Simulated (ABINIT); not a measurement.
An input for ABINIT 10.8.3 (MgF2 (Sellaite)):

```
acell 3*1.0 Angstrom
rprim 
  4.625000000000 0.000000000000 0.000000000000
  0.000000000000 4.625000000000 0.000000000000
  0.000000000000 0.000000000000 3.052000000000
ntypat 2
znucl 12 9
natom 6
typat 1 1 2 2 2 2
xred 
  0.000000000000 0.000000000000 0.000000000000
  0.500000000000 0.500000000000 0.500000000000
  0.303000000000 0.303000000000 0.000000000000
  0.197000000000 0.803000000000 0.500000000000
  0.697000000000 0.697000000000 0.000000000000
  0.803000000000 0.197000000000 0.500000000000
pp_dirpath "pseudos"
pseudos "Mg.upf, F.upf"
ecut 38
ngkpt 4 4 4
nshiftk 1
shiftk 0 0 0
kptopt 1
chksymbreak 0
iscf -2
irdden 1
istwfk *1
nband 100
nbdbuf 8
tolwfr 1e-09
nstep 60
prtvol 0
indata_prefix "in"
outdata_prefix "out"
tmpdata_prefix "tmp"
```

```sh
OMP_NUM_THREADS=1 mpirun -n 8 abinit run.abi > log
```

**Question.** Estimate wall time and host memory on 8 MPI ranks of AMD EPYC 7R43, shared host.

It took 45 s; on shared hardware allow 22 s to 89 s. Peak host memory was 0.73 GiB.

[Paths, hosts, dates, memory and timing lines, banners, echoed tables and standing remarks are left out of the program output.]

[Logs are printed without paths, hosts, clocks, repeated set-up lines and the standing remarks that a program may print on its own settings, such as how far it seeks lower states.]

[Runs of the session that timed out or met a known fault of the program may be left out.]

[Hosts, paths, dates, database ids (printed as entryN), source tags and the programs' standing remarks are cut or masked in the printed files.]

[G0W0 gaps are taken among the corrected bands and points alone; a level outside them can change the order at an edge.]

[Where the unnamed code stands beside ABINIT at settings called matched, ABINIT's density can come from a denser mesh and the files from another edition; pairs whose starting gaps differed by over 0.03 eV were left out, so agreement reads better than it is.]
